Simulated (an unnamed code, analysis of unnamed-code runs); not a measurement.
# A hop of H in BaZrO3 (I4/mcm), charge +1, part 2 of 2

Aim: the barrier of one jump in BaZrO3 (I4/mcm) at charge +1: H transfer from O to O. The model is a cell of 80 host atoms with 1 H put in; H is the atom that moves.

unnamed code; plane-wave PAW DFT, PBEsol; nudged elastic band between two relaxed defect structures at fixed charge in a uniform background.

So far: The starting structure; Relaxation of the start point, charge +1.

### 3. Relaxation of the end point, charge +1

Level of this step: plane-wave PAW DFT, PBEsol; relaxation of all atoms of a defect supercell at fixed charge in a uniform background (unnamed code).

The end point is relaxed in the same cell and settings, so that the two energies compare. Atoms more than 3.2 Å from the middle of the hop start where the first relaxation left them, the nearer ones on or close to their ideal places, with small random displacements.

Contents of qp1_c80k1s.end/input.yaml:

```yaml
crystal:
  lattice:
    - [-5.89717351, 5.89717351, 8.38025348]
    - [5.89717351, -5.89717351, 8.38025348]
    - [5.89717351, 5.89717351, -8.38025348]
  atoms:
    - { symbol: Ba, position: [0.375, 0.125, 0.25] }
    - { symbol: Ba, position: [0.12286582, 0.37418887, 0.24862329] }
[... 1 atom line left out ...]
    - { symbol: Zr, position: [0.25282077, 0.2500535, 0.00287202] }
[... 3 atom lines left out ...]
    - { symbol: O, position: [0.38697327, 0.13697327, 0.02394655] }
    - { symbol: O, position: [0.36302673, 0.38697327, 0.25] }
[... 5 atom lines left out ...]
    - { symbol: O, position: [0.375, 0.375, 0.5] }
[... 22 atom lines left out ...]
    - { symbol: O, position: [0.38632818, 0.64109791, 0.52741927] }
[... 3 atom lines left out ...]
    - { symbol: Ba, position: [0.625, 0.375, 0.25] }
[... 4 atom lines left out ...]
    - { symbol: O, position: [0.61302673, 0.36302673, 0.47605345] }
[... 25 atom lines left out ...]
    - { symbol: Zr, position: [0.5, 0.5, 0.5] }
[... 2 atom lines left out ...]
    - { symbol: O, position: [0.625, 0.625, 0.5] }
[... 3 atom lines left out ...]
    - { symbol: O, position: [0.64119111, 0.60756093, 0.74878033] }
    - { symbol: H, position: [0.453586, 0.376748, 0.330334] }
total_charge: 1
basis:
  ecutwfc: 420
  xc_grid: 2
hamiltonian:
  xc: pbesol
kpoints:
  mp_grid: { grid: [1, 1, 1], shift: [0.25, 0.25, 0.25] }
scf:
  occupations: { method: fixed }
  max_iter: 150
output:
  forces: true
relax:
  f_tol: 0.02
  max_steps: 70
  random_displacement: { amplitude: 0.01, seed: 5720 }
```

Run with:

```console
$ dft run input.yaml --threads 32 --pin off --max-ram 84787MiB --backend cuda --events-out ev --progress --plain --runs-dir out --max-vram 78GiB
```

Numbers of over 12 decimals in the logs are rounded to 6 here.

The log of the run:

```text
[...]
Crystal: 81 atoms, lattice volume = 1165.749 Å³
Basis set: ecut = 420 eV, 22805 PW (Γ), exchange–correlation on 160×160×160 points (8 copies of the dense FFT grid, shifted against one another)
Bands: 401, of which v1, the nominal top of the filled ones, is band 320 counted from 1 (319 counted from 0)
Symmetry: 1 space group operations
k-points: 1
[...]
SCF iter   1: F=—  HF=-186953.078272 eV  |F-HF|=—  |Δ(HF+E_count)|=         —  Δρ=1.47e-2  dr2=2.38e0  ethr=1.77e-3  ⟨swp⟩=5.0  Hψ=1336  notcnv=0  defer=76
[...]
SCF iter   2: F=—  HF=-186952.551863 eV  |F-HF|=—  |Δ(HF+E_count)|=   5.26e-1  Δρ=5.15e-3  dr2=2.18e-1  ethr=3.71e-4  ⟨swp⟩=3.0  Hψ=670  notcnv=0  defer=79
[...]
SCF iter   7: F=-186952.501054 eV  HF=-186952.501055 eV  |F-HF|=1.10e-6  |Δ(HF+E_count)|=   6.85e-6  Δρ=3.12e-5  dr2=8.47e-6  ethr=1.56e-9  ⟨swp⟩=5.0  Hψ=1544  notcnv=0
[...]
- { symbol: Zr, position: [0.500101, 0.003159, 0.003314] }
    - { symbol: Zr, position: [0.751041, 0.250653, 0.000744] }
[...]
- { symbol: Ba, position: [0.871095, 0.124177, 0.747723] }
    - { symbol: Ba, position: [0.625579, 0.374178, 0.754002] }
    - { symbol: Zr, position: [0.500278, -9.473222747337096e-5, 0.501239] }
    - { symbol: Zr, position: [0.747730, 0.250830, 0.498624] }
[...]
- { symbol: Ba, position: [0.875329, 0.625650, 0.251005] }
    - { symbol: Ba, position: [0.624279, 0.875336, 0.251006] }
    - { symbol: Zr, position: [0.499693, 0.500462, 0.000785] }
    - { symbol: Zr, position: [0.751547, 0.753328, 0.004930] }
[...]
- { symbol: Ba, position: [0.879764, 0.628369, 0.754016] }
    - { symbol: Ba, position: [0.626761, 0.879888, 0.754251] }
    - { symbol: Zr, position: [0.508812, 0.509742, 0.518610] }
    - { symbol: Zr, position: [0.749905, 0.750686, 0.501233] }
[...]
- { symbol: O, position: [0.611476, 0.863099, 0.974624] }
    - { symbol: O, position: [0.884676, 0.634864, 0.519082] }
    - { symbol: O, position: [0.865783, 0.885210, 0.751005] }
    - { symbol: O, position: [0.642539, 0.612260, 0.754931] }
    - { symbol: H, position: [0.424884, 0.326512, 0.251427] }
[key lines of the parts left out:]
SCF converged after 2 iterations
```

It took 6.5 s on 1 × NVIDIA GB200 with 32 threads of Arm Neoverse V2, shared host; peak memory 1.4 GiB.

Step by step:

| step | energy less that of the first step (eV) | largest force component (eV/Å) |
| --- | --- | --- |
| 1 | 0.0000 | 10.2021 |
| 2 | -2.2941 | 2.2237 |
| 3 | -2.8053 | 1.0465 |
| 4 | -2.9339 | 0.6012 |
| 5 | -2.9684 | 0.1660 |
| 6 | -2.9732 | 0.1624 |
| 7 | -2.9779 | 0.0752 |
| 8 | -2.9788 | 0.0087 |
| 9 | -2.9788 | 0.0087 |

The atoms that moved most (Å, from the sites as typed, ahead of the random displacement):

```csv
atom,dx,dy,dz,length
H81,-0.593,-0.337,0.000,0.682
Zr4,-0.093,-0.134,0.000,0.163
O8,0.135,0.080,0.000,0.157
Zr73,0.115,0.106,0.000,0.156
O47,-0.069,-0.124,0.000,0.142
Ba42,-0.032,0.044,0.122,0.134
Ba1,-0.032,0.044,-0.122,0.134
Zr54,0.085,-0.091,0.000,0.125
```

Neighbours of H81 at the end:

```
atom  distance (Å)
  O9         0.989
 O47         2.124
  O8         2.132
Zr73         2.377
 Zr4         2.383
Ba42         2.579
 Ba1         2.579
 O15         3.070
 O76         3.071
  O6         3.075
  O5         3.075
```

Read from the output:

| Quantity | Value |
| --- | --- |
| free energy | -186955.4798 eV |
| r.m.s. move of the farther half of the atoms | 0.02767 Å |
| largest move from the ideal geometry of this structure, a common shift of the far atoms taken out | 0.6892 Å |

The relaxation gained 2.979 eV and ended with a largest force component of 0.0087 eV/Å. The end lies 0.099 eV below the start.

### 4. Nudged elastic band, charge +1

3 movable images are laid between the ends on a pair-potential path, which keeps atoms from colliding in the first guess. Each image feels the true force across the path and a spring force along it. The highest image is set to climb to the top of the path.

This step: plane-wave PAW DFT, PBEsol; nudged elastic band between two relaxed defect structures at fixed charge in a uniform background.

Contents of qp1_c80k1s.neb/input.yaml:

```yaml
crystal:
  lattice:
    - [-5.89717351, 5.89717351, 8.38025348]
    - [5.89717351, -5.89717351, 8.38025348]
    - [5.89717351, 5.89717351, -8.38025348]
  atoms:
    - { symbol: Ba, position: [0.36106332, 0.10957254, 0.24176725] }
    - { symbol: Ba, position: [0.12247426, 0.37487375, 0.24909587] }
    - { symbol: Zr, position: [-0.00176442, 1.276e-05, -0.00051496] }
    - { symbol: Zr, position: [0.25242921, 0.25073838, 0.0033446] }
    - { symbol: O, position: [0.37613846, 0.3764031, 0.00238645] }
    - { symbol: O, position: [0.1258229, 0.12607195, 0.00241808] }
    - { symbol: O, position: [0.11414363, 0.36574399, 0.48072161] }
    - { symbol: O, position: [0.39003279, 0.13952397, 0.02974407] }
    - { symbol: O, position: [0.37230413, 0.38410674, 0.25657017] }
    - { symbol: O, position: [0.13281405, 0.11587613, 0.25023091] }
    - { symbol: Ba, position: [0.37514312, 0.12664994, 0.75068937] }
    - { symbol: Ba, position: [0.12801647, 0.37592434, 0.75276391] }
    - { symbol: Zr, position: [0.00104512, 0.00027849, 0.50150233] }
    - { symbol: Zr, position: [0.24947582, 0.2513907, 0.50067288] }
    - { symbol: O, position: [0.37532993, 0.37932028, 0.5039441] }
    - { symbol: O, position: [0.12466157, 0.12634961, 0.50157729] }
    - { symbol: O, position: [0.11552471, 0.36560434, 0.98133375] }
    - { symbol: O, position: [0.38345108, 0.13496922, 0.51713671] }
    - { symbol: O, position: [0.36433568, 0.38441071, 0.75064198] }
    - { symbol: O, position: [0.13822115, 0.1143161, 0.75273693] }
    - { symbol: Ba, position: [0.37406106, 0.62643232, 0.24909114] }
    - { symbol: Ba, position: [0.12366533, 0.87513536, 0.24998393] }
    - { symbol: Zr, position: [-0.00125123, 0.50062161, -0.0004565] }
    - { symbol: Zr, position: [0.24838286, 0.748483, -0.00094318] }
    - { symbol: O, position: [0.37468985, 0.8755474, 0.00145965] }
    - { symbol: O, position: [0.12330912, 0.62354968, -0.00217586] }
    - { symbol: O, position: [0.11190254, 0.86444882, 0.47653462] }
    - { symbol: O, position: [0.3833845, 0.63437919, 0.01855227] }
    - { symbol: O, position: [0.36338652, 0.88241987, 0.24956389] }
    - { symbol: O, position: [0.13564892, 0.61475791, 0.25058793] }
    - { symbol: Ba, position: [0.37210349, 0.62778858, 0.75378675] }
    - { symbol: Ba, position: [0.12386901, 0.87536447, 0.75069271] }
    - { symbol: Zr, position: [-0.00037729, 0.50040904, 0.50026203] }
    - { symbol: Zr, position: [0.24716648, 0.75360815, 0.50094995] }
    - { symbol: O, position: [0.37456084, 0.87652931, 0.50152279] }
    - { symbol: O, position: [0.12482963, 0.62676679, 0.50152739] }
    - { symbol: O, position: [0.11650394, 0.86740282, 0.98360515] }
    - { symbol: O, position: [0.38593662, 0.64178278, 0.52789185] }
    - { symbol: O, position: [0.36180562, 0.88940431, 0.7513943] }
    - { symbol: O, position: [0.13366288, 0.61596924, 0.74997516] }
    - { symbol: Ba, position: [0.87596002, 0.12532294, 0.24912954] }
    - { symbol: Ba, position: [0.63201106, 0.38049015, 0.24174309] }
    - { symbol: Zr, position: [0.50026799, 0.00156144, 0.00200539] }
    - { symbol: Zr, position: [0.75039665, 0.25049414, -0.00094541] }
    - { symbol: O, position: [0.87408712, 0.37435408, -0.00216124] }
    - { symbol: O, position: [0.62573166, 0.12657735, 0.00145021] }
    - { symbol: O, position: [0.60290445, 0.35610224, 0.45917226] }
    - { symbol: O, position: [0.88400744, 0.13500303, 0.0185567] }
    - { symbol: O, position: [0.86694803, 0.38598716, 0.24956527] }
    - { symbol: O, position: [0.63954719, 0.11175796, 0.25145406] }
    - { symbol: Ba, position: [0.87666454, 0.12458039, 0.75275508] }
    - { symbol: Ba, position: [0.62305758, 0.37419351, 0.75029994] }
    - { symbol: Zr, position: [0.49967327, 0.00045959, 0.50025726] }
    - { symbol: Zr, position: [0.75527385, 0.24425468, 0.49970287] }
    - { symbol: O, position: [0.87256297, 0.3753331, 0.49897986] }
    - { symbol: O, position: [0.62345808, 0.12623273, 0.4989619] }
    - { symbol: O, position: [0.61601314, 0.36690909, 0.9836163] }
    - { symbol: O, position: [0.88935982, 0.13913978, 0.52867277] }
    - { symbol: O, position: [0.85653187, 0.38991751, 0.74664856] }
    - { symbol: O, position: [0.63381513, 0.11612553, 0.7499719] }
    - { symbol: Ba, position: [0.87466219, 0.62612584, 0.24995958] }
    - { symbol: Ba, position: [0.62362922, 0.8730152, 0.24913603] }
    - { symbol: Zr, position: [0.49929502, 0.50107389, -0.00050906] }
    - { symbol: Zr, position: [0.74994234, 0.75094742, 0.00106481] }
    - { symbol: O, position: [0.87347142, 0.87516194, -0.00088938] }
    - { symbol: O, position: [0.62379952, 0.62544656, -0.0008659] }
    - { symbol: O, position: [0.61477122, 0.8663761, 0.48072583] }
    - { symbol: O, position: [0.88783114, 0.63889003, 0.02689582] }
    - { symbol: O, position: [0.86259685, 0.88812361, 0.25090026] }
    - { symbol: O, position: [0.63415034, 0.61721936, 0.25022925] }
    - { symbol: Ba, position: [0.87590542, 0.62705787, 0.750291] }
    - { symbol: Ba, position: [0.62582302, 0.88150816, 0.75378056] }
    - { symbol: Zr, position: [0.49498613, 0.51353708, 0.50869527] }
    - { symbol: Zr, position: [0.74910396, 0.75101967, 0.50066818] }
    - { symbol: O, position: [0.87501685, 0.87672567, 0.5015472] }
    - { symbol: O, position: [0.62445694, 0.62845584, 0.50398196] }
    - { symbol: O, position: [0.6112575, 0.86160995, 0.97308147] }
    - { symbol: O, position: [0.88198235, 0.63349667, 0.51714343] }
    - { symbol: O, position: [0.86606004, 0.88613526, 0.75064482] }
    - { symbol: O, position: [0.64079955, 0.6082458, 0.74925291] }
    - { symbol: H, position: [0.52636566, 0.32191156, 0.3484422] }
total_charge: 1
basis:
  ecutwfc: 420
  xc_grid: 2
hamiltonian:
  xc: pbesol
kpoints:
  mp_grid: { grid: [1, 1, 1], shift: [0.25, 0.25, 0.25] }
scf:
  occupations: { method: fixed }
  max_iter: 150
output:
  forces: true
neb:
  images: 3
  f_tol: 0.04
  climbing: true
  initial_path: idpp
  max_iterations: 45
  order_check: false
  final_atoms:
    - { symbol: Ba, position: [0.37095169, 0.11493709, 0.2506567] }
    - { symbol: Ba, position: [0.12334556, 0.37495625, 0.25074497] }
[... 1 atom line left out ...]
    - { symbol: Zr, position: [0.24097259, 0.24208706, -0.01675684] }
[... 3 atom lines left out ...]
    - { symbol: O, position: [0.39328046, 0.14839057, 0.04186475] }
    - { symbol: O, position: [0.36507264, 0.38557064, 0.25076941] }
[... 5 atom lines left out ...]
    - { symbol: O, position: [0.37617162, 0.37737648, 0.50249319] }
[... 22 atom lines left out ...]
    - { symbol: O, position: [0.38636513, 0.63522818, 0.52181459] }
[... 3 atom lines left out ...]
    - { symbol: Ba, position: [0.63556195, 0.37951687, 0.25066094] }
[... 4 atom lines left out ...]
    - { symbol: O, position: [0.60197414, 0.3571796, 0.45932211] }
[... 25 atom lines left out ...]
    - { symbol: Zr, position: [0.50848421, 0.50967269, 0.51833408] }
[... 2 atom lines left out ...]
    - { symbol: O, position: [0.62497695, 0.62622971, 0.50263993] }
[... 3 atom lines left out ...]
    - { symbol: O, position: [0.64221103, 0.61219057, 0.75465481] }
    - { symbol: H, position: [0.42455612, 0.3264429, 0.25115085] }
```

The log of the run:

```text
[...]
Warning: neb: disabling space-group detection — the band's intermediate images generally break the endpoint symmetry, so the full k-mesh is solved, and no spatial operation symmetrises the density, except that a semilocal band can use its path's symmetry [...]
[...]
parallel-image band execution: 3 concurrent image workers
NEB image 0
[...]
Crystal: 81 atoms, lattice volume = 1165.749 Å³
Basis set: ecut = 420 eV, 22805 PW (Γ), exchange–correlation on 160×160×160 points (8 copies of the dense FFT grid, shifted against one another)
Bands: 401, of which v1, the nominal top of the filled ones, is band 320 counted from 1 (319 counted from 0)
Symmetry: 1 space group operations
k-points: 1
[...]
SCF iter   1: F=—  HF=-186955.901228 eV  |F-HF|=—  |Δ(HF+E_count)|=         —  Δρ=1.44e-2  dr2=2.20e0  ethr=1.77e-3  ⟨swp⟩=4.0  Hψ=1334  notcnv=0  defer=78
[...]
SCF iter   2: F=—  HF=-186955.421757 eV  |F-HF|=—  |Δ(HF+E_count)|=   4.79e-1  Δρ=5.02e-3  dr2=1.86e-1  ethr=3.44e-4  ⟨swp⟩=2.0  Hψ=653  notcnv=0  defer=77
[...]
SCF iter   9: F=-186955.380727 eV  HF=-186955.380727 eV  |F-HF|=3.88e-8  |Δ(HF+E_count)|=   1.46e-7  Δρ=2.31e-6  dr2=5.40e-8  ethr=1.56e-11  ⟨swp⟩=4.0  Hψ=1365  notcnv=0
SCF 1 converged in 9 iterations: F = -186955.380727 eV  dr2 = 5.40e-8
[...]
NSCF: frozen V_eff on 1 k-points
NEB image 4
[...]
SCF 2 converged in 9 iterations: F = -186955.479814 eV  dr2 = 8.65e-8
[...]
NEB end point (image 0): max|allowed force component| = 8.702e-3 eV/Å (the criterion of neb.relax_end_points is 1.000e-2)
[...]
SCF 3 converged in 10 iterations: F = -186954.723837 eV  dr2 = 2.92e-9
[...]
SCF 5 converged in 10 iterations: F = -186954.896070 eV  dr2 = 2.75e-9
[...]
SCF 7 converged in 9 iterations: F = -186954.878212 eV  dr2 = 2.91e-8
[...]
SCF 9 converged in 9 iterations: F = -186954.989326 eV  dr2 = 3.76e-8
[...]
SCF 11 converged in 9 iterations: F = -186955.006594 eV  dr2 = 3.95e-8
[...]
SCF 13 converged in 8 iterations: F = -186955.189893 eV  dr2 = 9.32e-8
[...]
SCF 15 converged in 7 iterations: F = -186955.310787 eV  dr2 = 9.43e-8
[...]
SCF 17 converged in 8 iterations: F = -186955.421974 eV  dr2 = 6.96e-9
[...]
SCF 19 converged in 8 iterations: F = -186955.206167 eV  dr2 = 7.39e-8
[...]
SCF 21 converged in 7 iterations: F = -186955.340383 eV  dr2 = 8.20e-8
[...]
SCF 23 converged in 7 iterations: F = -186955.425782 eV  dr2 = 4.37e-8
[...]
SCF 25 converged in 6 iterations: F = -186955.213816 eV  dr2 = 6.87e-8
[...]
SCF 27 converged in 6 iterations: F = -186955.344513 eV  dr2 = 8.52e-8
[...]
SCF 29 converged in 6 iterations: F = -186955.428151 eV  dr2 = 2.55e-8
[...]
SCF 31 converged in 7 iterations: F = -186955.215973 eV  dr2 = 8.36e-9
[...]
SCF 33 converged in 6 iterations: F = -186955.346293 eV  dr2 = 3.00e-8
[...]
SCF 35 converged in 6 iterations: F = -186955.427193 eV  dr2 = 4.99e-8
[...]
- { symbol: O, position: [0.375123, 0.874368, 0.000818] }
    - { symbol: O, position: [0.123152, 0.623246, -0.002569] }
    - { symbol: O, position: [0.112800, 0.866456, 0.479472] }
    - { symbol: O, position: [0.383476, 0.634280, 0.018825] }
    - { symbol: O, position: [0.363582, 0.881541, 0.249824] }
    - { symbol: O, position: [0.134660, 0.615604, 0.250481] }
    - { symbol: Ba, position: [0.371023, 0.627082, 0.753869] }
    - { symbol: Ba, position: [0.124624, 0.875330, 0.750252] }
    - { symbol: Zr, position: [-0.000453, 0.500824, 0.500286] }
    - { symbol: Zr, position: [0.247044, 0.752696, 0.499940] }
    - { symbol: O, position: [0.374914, 0.876105, 0.501435] }
    - { symbol: O, position: [0.125029, 0.626388, 0.501352] }
    - { symbol: O, position: [0.116294, 0.866874, 0.983079] }
    - { symbol: O, position: [0.383045, 0.634766, 0.518079] }
    - { symbol: O, position: [0.364283, 0.884550, 0.748908] }
    - { symbol: O, position: [0.133211, 0.615737, 0.750032] }
    - { symbol: Ba, position: [0.875891, 0.126477, 0.250365] }
    - { symbol: Ba, position: [0.631366, 0.378092, 0.243490] }
    - { symbol: Zr, position: [0.500456, -0.000644, 8.451116755014976e-6] }
    - { symbol: Zr, position: [0.750746, 0.250622, -0.000204] }
    - { symbol: O, position: [0.874060, 0.374092, -0.002532] }
    - { symbol: O, position: [0.626274, 0.125487, 0.000781] }
    - { symbol: O, position: [0.589838, 0.348493, 0.438586] }
    - { symbol: O, position: [0.884467, 0.135291, 0.018842] }
    - { symbol: O, position: [0.868008, 0.386090, 0.249832] }
    - { symbol: O, position: [0.639539, 0.108062, 0.247844] }
    - { symbol: Ba, position: [0.874825, 0.125341, 0.750454] }
    - { symbol: Ba, position: [0.623807, 0.373241, 0.752718] }
    - { symbol: Zr, position: [0.499251, 0.000538, 0.500263] }
    - { symbol: Zr, position: [0.747384, 0.247940, 0.495527] }
    - { symbol: O, position: [0.869957, 0.377000, 0.497815] }
    - { symbol: O, position: [0.620504, 0.127717, 0.497756] }
    - { symbol: O, position: [0.615946, 0.366535, 0.983049] }
    - { symbol: O, position: [0.884294, 0.139582, 0.524063] }
    - { symbol: O, position: [0.857339, 0.389139, 0.746564] }
    - { symbol: O, position: [0.634080, 0.116573, 0.750051] }
    - { symbol: Ba, position: [0.874760, 0.626254, 0.250965] }
    - { symbol: Ba, position: [0.623761, 0.874340, 0.250496] }
    - { symbol: Zr, position: [0.499294, 0.500843, 0.000318] }
    - { symbol: Zr, position: [0.751478, 0.752115, 0.003774] }
    - { symbol: O, position: [0.874596, 0.875569, 0.000330] }
    - { symbol: O, position: [0.624374, 0.625400, -4.7038189379273554e-5] }
    - { symbol: O, position: [0.615812, 0.867980, 0.481941] }
    - { symbol: O, position: [0.889374, 0.639854, 0.029401] }
    - { symbol: O, position: [0.861986, 0.888704, 0.250966] }
    - { symbol: O, position: [0.633445, 0.616944, 0.251207] }
    - { symbol: Ba, position: [0.879289, 0.628795, 0.752712] }
    - { symbol: Ba, position: [0.626652, 0.882602, 0.753994] }
    - { symbol: Zr, position: [0.503005, 0.515672, 0.518845] }
    - { symbol: Zr, position: [0.749528, 0.751407, 0.501386] }
    - { symbol: O, position: [0.874375, 0.877403, 0.501236] }
    - { symbol: O, position: [0.625639, 0.631106, 0.507758] }
    - { symbol: O, position: [0.610442, 0.858378, 0.969011] }
    - { symbol: O, position: [0.883343, 0.635284, 0.518069] }
    - { symbol: O, position: [0.867112, 0.887367, 0.751430] }
    - { symbol: O, position: [0.645498, 0.606976, 0.752489] }
    - { symbol: H, position: [0.485904, 0.339676, 0.325713] }
```

Run time: 15 s. Hardware: 1 × NVIDIA GB200 with 32 threads; peak memory 2.4 GiB.

The path, image by image:

```
image  path (Å)  energy (eV)     H81: x, y, z (Å)
    0     0.000       0.0000  0.849, 3.261, 4.189
    1     0.343       0.0344  0.967, 3.049, 4.190
    2     0.685       0.1642  1.058, 2.783, 4.189
    3     1.155      -0.0465  1.028, 2.381, 4.192
    4     1.624      -0.0991  0.902, 2.060, 4.189
```

Read from the output:

* free energy: -186955.2165 eV
* barrier forward: 0.1642 eV
* barrier backward: 0.2633 eV
* end less start: -0.09909 eV
* hop length: 1.202 Å

Track of the atom that was set to move:

```csv
image,x (Å),y (Å),z (Å),nearest neighbour,distance (Å)
0,0.849,3.261,4.189,O,0.989
1,0.967,3.049,4.19,O,1.023
2,1.058,2.783,4.189,O,1.231
3,1.028,2.381,4.192,O,1.01
4,0.902,2.06,4.189,O,0.989
```

The band met its tolerance of 0.04 eV/Å after 11 iterations, with image 2 on top (the start counts as 0). H81, which moves farthest between the ends, has 1 O at 0.99 Å nearest at the start and 2 O at 1.23 Å at the top.

### 5. Summary of results

```json
{"barrier forward": "0.16 eV", "barrier backward": "0.26 eV", "end less start": "-0.10 eV", "hop length": "1.20 Å", "band iterations, as the log counts them": "11"}
```

**Reading.** The top of the band lies 0.16 eV above the start and 0.26 eV above the end. For hydrogen, zero-point energy and tunnelling change the rate much, so no rate follows from this barrier alone. The order of the top as a saddle was not checked for all atoms, so a bent path could be lower. No image-charge correction is applied; it largely cancels along a path if the charge stays localised alike. What this leaves open: one k-point off the zone centre stands for the whole zone; spin–orbit coupling, which can matter with heavy atoms, is left out.

[Logs are printed without paths, hosts, clocks, repeated set-up lines and the standing remarks that a program may print on its own settings, such as how far it seeks lower states.]

[Hosts, paths, dates, database ids (printed as entryN), source tags and the programs' standing remarks are cut or masked in the printed files.]
